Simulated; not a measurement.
# Ir_Mo in Na2MoO4 (Fd-3m), charge −2, part 3 of 3

How does the lattice of Na2MoO4 (Fd-3m) respond to Ir_Mo at charge −2, and which states lie at the filling edge? The model is a cell of 56 host atoms with 1 Mo taken out and 1 Ir put in.

Plane-wave PAW DFT, PBEsol; relaxation and single points of a defect supercell at fixed charge in a uniform background.

So far. Step 3 (Levels and charges at this geometry): Under PBEsol at the zone centre alone, the highest filled state is spin up, spread over 5 of 56 atoms, and the lowest empty one, 0.35 eV above it, is spin up, spread over 13 of 56 atoms.

**4. One more run at this charge**

Level of this step: plane-wave DFT, PBEsol; single point of a charged defect supercell on the structure relaxed with PBEsol, settings changed; PAW set soft_1.

A result that moves with a numerical setting isn't converged in it, so settings are changed against the first run's last step.

Input file qm2_M1.try0/input.yaml:

```yaml
crystal:
  lattice:
    - [9.08595436, 0.0, 0.0]
    - [0.0, 9.08595436, 0.0]
    - [0.0, 0.0, 9.08595436]
  atoms:
    - { symbol: Na, position: [0.12650363, 0.12222481, 0.12684778] }
    - { symbol: Na, position: [0.13041528, 0.62210941, 0.62543364] }
    - { symbol: Na, position: [0.61592717, 0.14438829, 0.61619574] }
    - { symbol: Na, position: [0.62509016, 0.62209033, 0.13073782] }
[... 2 atom lines left out ...]
    - { symbol: Na, position: [0.61586563, 0.38374456, 0.85541839] }
    - { symbol: Na, position: [0.62508631, 0.86922704, 0.37782625] }
    - { symbol: Na, position: [0.37754126, 0.37454982, 0.13073372] }
    - { symbol: Na, position: [0.37751992, 0.86922373, 0.6254188] }
    - { symbol: Na, position: [0.85521385, 0.38371549, 0.61618845] }
[... 8 atom lines left out ...]
    - { symbol: Ir, position: [0.47565261, 0.52400089, 0.47597578] }
[... 9 atom lines left out ...]
    - { symbol: O, position: [0.38064155, 0.61900705, 0.62880414] }
[... 5 atom lines left out ...]
    - { symbol: O, position: [0.62848836, 0.61901085, 0.38098556] }
[... 2 atom lines left out ...]
    - { symbol: O, position: [0.61018378, 0.38942298, 0.61037644] }
[... 9 atom lines left out ...]
    - { symbol: O, position: [0.38067262, 0.37114476, 0.3809836] }
[... 6 atom lines left out ...]
    - { symbol: O, position: [0.8694462, 0.64456187, 0.64241162] }
  host:
    repeats: [1, 1, 1]
    atoms:
      - { symbol: Na, position: [0.125, 0.125, 0.125] }
      - { symbol: Na, position: [0.125, 0.625, 0.625] }
      # ... 54 more atoms of the perfect host
  symmetry: { detect: false }
total_charge: -2
basis:
  ecutwfc: 420
  xc_grid: 2
hamiltonian:
  xc: pbesol
  pseudopotentials: { kind: paw, paw: { folder: soft_1 }, xc_functional: pbe }
kpoints:
  mp_grid: { grid: [1, 1, 1] }
magnetization:
  spin_polarized: true
  initial_magnetization: 1
  spin_locking: { lock_magnetization: hard }
scf:
  occupations: { method: methfessel_paxton, width: 0.15 }
  max_iter: 80
output:
  forces: true
  eigenvalues: true
  charged_corrections:
    epsilon: 2.94
    static_epsilon: 6.43
    defect_position: [0.5, 0.5, 0.5]
```

Started as:

```bash
dft run input.yaml --threads 4 --pin off --max-ram 7536MiB --backend cpu --events-out ev --progress --plain --runs-dir out
```

Numbers of over 12 decimals in the logs are rounded to 6 here.

The log of the run:

```text
[...]
Crystal: 56 atoms, lattice volume = 750.087 Å³
Basis set: ecut = 420 eV, 14771 PW (Γ), exchange–correlation on 128×128×128 points (8 copies of the dense FFT grid, shifted against one another)
Bands: 283, of which v1, the nominal top of the filled ones, is band 227 counted from 1 (226 counted from 0)
Symmetry: 1 space group operations
k-points: 1
[...]
Starting moments: Σ|m| = 1 μB on 56 of 56 sites
[...]
SCF iter   1: F=—  HF=-87627.116146 eV  |F-HF|=—  |Δ(HF+E_count)|=         —  Δρ=4.44e-2 (↑4.41e-2 ↓4.44e-2)  dr2=9.02e1  dr2_m=1.53e-1  M=1.000 μB ∫|m|=1.015 μB  β_m=0.30  ethr=3.10e-3  ⟨swp⟩=5.0  Hψ=1908  notcnv=0  defer=2
[...]
SCF iter   9: F=—  HF=-87655.198596 eV  |F-HF|=—  |Δ(HF+E_count)|=         —  Δρ=7.35e-4 (↑7.35e-4 ↓5.73e-4)  dr2=2.63e-2  dr2_m=1.10e-3  M=1.000 μB ∫|m|=1.161 μB  β_m=0.93  ethr=9.57e-9  ⟨swp⟩=2.0  Hψ=855  notcnv=0  defer=80
[...]
iteration 9: the input's own smearing fills from here on; a Gaussian of 0.15 eV has filled iterations ahead of it
SCF iter  10: F=—  HF=-87655.188217 eV  |F-HF|=—  |Δ(HF+E_count)|=   1.04e-2  S|Δr|=    0.00e0  Δρ=1.19e-3 (↑1.01e-3 ↓1.19e-3)  dr2=6.72e-2  dr2_m=6.44e-4  M=1.000 μB ∫|m|=1.130 μB  β_m=0.52  ethr=9.57e-9  ⟨swp⟩=5.5  Hψ=1723  notcnv=0  defer=80  recentre
[...]
SCF iter  20: F=-87655.192214 eV  HF=-87655.192214 eV  |F-HF|=8.92e-9  |Δ(HF+E_count)|=   1.75e-8  S|Δr|=    0.00e0  Δρ=4.52e-7 (↑4.49e-7 ↓4.52e-7)  dr2=1.18e-8  dr2_m=2.87e-10  M=1.000 μB ∫|m|=1.172 μB  ethr=2.21e-11  ⟨swp⟩=1.0  Hψ=1285  notcnv=0
SCF 1 converged in 20 iterations: F = -87655.192214 eV  dr2 = 1.18e-8
[...]
this state was not tested for a lower state beside it, because cold or Methfessel-Paxton smearing, or corrected tetrahedra, fill the levels in a way that the test cannot read (fill_not_monotonic; see scf.lower_state_search)
SCF converged after 20 iterations
Magnetization: 1.0000 μB (227.0000 up, 226.0000 down)
Absolute magnetization: 1.1840 μB (∫|ρ↑−ρ↓|, with the PAW one-centre terms)
[...]
Per-site moments (μB) at R_I (Å): [(0.000330271, 0.973595), (-4.248770119883584e-6, 0.937994), (0.0032608, 0.918890), [... 53 left out ...]
Free energy (F): -87655.192214 eV
[...]
Internal energy: -87655.278229 eV  (E = F + TS)
E sigma→0 (E₀):  -87655.213718 eV
Entropy (-TS):   0.086015 eV (1.536 meV/atom)
Fermi energy:    8.283453 (↑ 8.283453, ↓ 8.163674) eV
Step filling:    the computed levels leave a gap of 0.2830 eV = 1.9 smearing widths at the electron count (spin ↑); [...]
[...]
--- Forces (eV/Å), atoms counted from 1 ---
  atom   1  Na     0.00559109     0.00055756     0.00521827
  atom   2  Na     0.01598368     0.00097559    -0.00401076
  atom   3  Na     0.00124254     0.01087180     0.00154968
  atom   4  Na    -0.00395596     0.00127925     0.01638304
  [... 2 atoms left out ...]
  atom   7  Na     0.00157239    -0.00150175    -0.00998582
  atom   8  Na    -0.00364708    -0.01659220    -0.00075035
  [... 2 atoms left out ...]
  atom  11  Na    -0.01054463    -0.00150555     0.00149340
  [... 8 atoms left out ...]
  atom  20  Ir    -0.06065296     0.06018024    -0.05973095
  [... 9 atoms left out ...]
  atom  30  O     -0.02580145     0.02565015     0.05248597
  [... 5 atoms left out ...]
  atom  36  O      0.05274630     0.02610497    -0.02673927
  [... 2 atoms left out ...]
  atom  39  O      0.04363804    -0.04373823     0.04436784
  [... 9 atoms left out ...]
  atom  49  O     -0.02662239    -0.05231870    -0.02648588
  [... 7 atoms left out ...]
  max |Σ_I F_I| component: 5.92e-5 eV/Å
[...]
E_corr1          = +3.058925  (monopole, q²α_M/2εL)
[...]
--- Band table (eV) ---
[...]
```

Wall time 27 s (4 threads of Arm Neoverse V1, shared host); peak memory 1.5 GiB; 1.7 min of CPU time.

The column dr2 measures how far the density is from self-consistency, as an energy; F and HF (Harris–Foulkes) agree once it is small.

The change under test: scf.occupations.method = "methfessel_paxton" (was "fermi_dirac"), scf.occupations.width = 0.15 (was 0.01) and crystal.symmetry = {"detect": false}. Keys that steer the run, such as step limits, occupations and the start, can differ too, as the input shows.

The energy moves by 0.027 eV against the sound run on this structure.

From the caveats of place-levels on the PBEsol run of this state at the zone centre alone, each cut to its opening words:

- charge −2 (1 μB): it parts from the run that its charge is read beside by 2 carriers, of which the mean alone is read, by its potential at epsilon 2.94, taken for that of held [...]
- charge −2 (1 μB): its only k-point is the zone centre, where a defect's energies can be off by tenths of an eV or more
- charge −2 (1 μB): its alignment with the host at atomic sites is doubtful: the mean over the far sites moves by -0.1677 eV from their farther parts to their nearer, more than [...]
- charge −2 (1 μB): its displacements don't fall off away from the defect: farther atoms stand 0.076 Å off the host's places
- charge −2 (1 μB): flagged: stability check not made

Forces of up to 0.12 eV/Å remain, so this geometry is not at rest at this level.

**5. Summary of results**

```json
{
  "charge": "−2",
  "total moment": "1.00 μB, locked in the input",
  "energy gained in the first finished relaxation of this state as set up": "1.64 eV, from the randomly displaced start",
  "largest displacement from the ideal sites": "0.38 Å",
  "neighbours of Ir20": "O 1.85, O 1.85, O 1.85, O 2.12, Mo 3.41, O 3.43, O 3.43, O 3.43 Å",
  "move of Ir20 off its site": "0.38 Å",
  "highest filled state at the first k-point": "spin up, spread over 5 of 56 atoms",
  "lowest empty state at the first k-point": "0.35 eV above it, spin up, spread over 13 of 56 atoms",
  "largest contact hyperfine coupling": "162 MHz (193Ir, Ir20)"
}
```

What this shows: At charge −2 the cell relaxes by 1.64 eV from its start (a figure that depends in part on that start) in its first finished relaxation; after the last one (PBEsol) atoms stand up to 0.38 Å from the ideal sites; at the first k-point the highest filled state is spread over 5 of 56 atoms and the lowest empty one lies 0.35 eV above it. place-levels (PBEsol) holds charge −2 at 1 μB. The energy fell by 1.640 eV from the randomly displaced start; against the sites as typed, Ir20 ends farthest off, by 0.38 Å, once the mean shift is taken out. Against a neutral run at the same places, place-levels reads the difference in charge as narrow (1.35 Å where it is widest against the cell, wide from 1.57 Å); the carrier so read can be that of either run. Limits: sampling at the zone centre alone can move energies of charged and open-shell states by tenths of an eV or more in cells of this size; PBEsol makes the gap too small and tends to spread out bound carriers; spin–orbit coupling, which can matter with heavy atoms, is left out.

[Logs are printed without paths, hosts, clocks, repeated set-up lines and the standing remarks that a program may print on its own settings, such as how far it seeks lower states.]

[Hosts, paths, dates, database ids (printed as entryN), source tags and the programs' standing remarks are cut or masked in the printed files.]

[A defect's name tells the site on which it was built; relaxed atoms can leave that site.]

[For some hosts the program warned that the k-mesh of the response run may be too coarse for force constants and the static dielectric constant; such warnings are not shown here.]
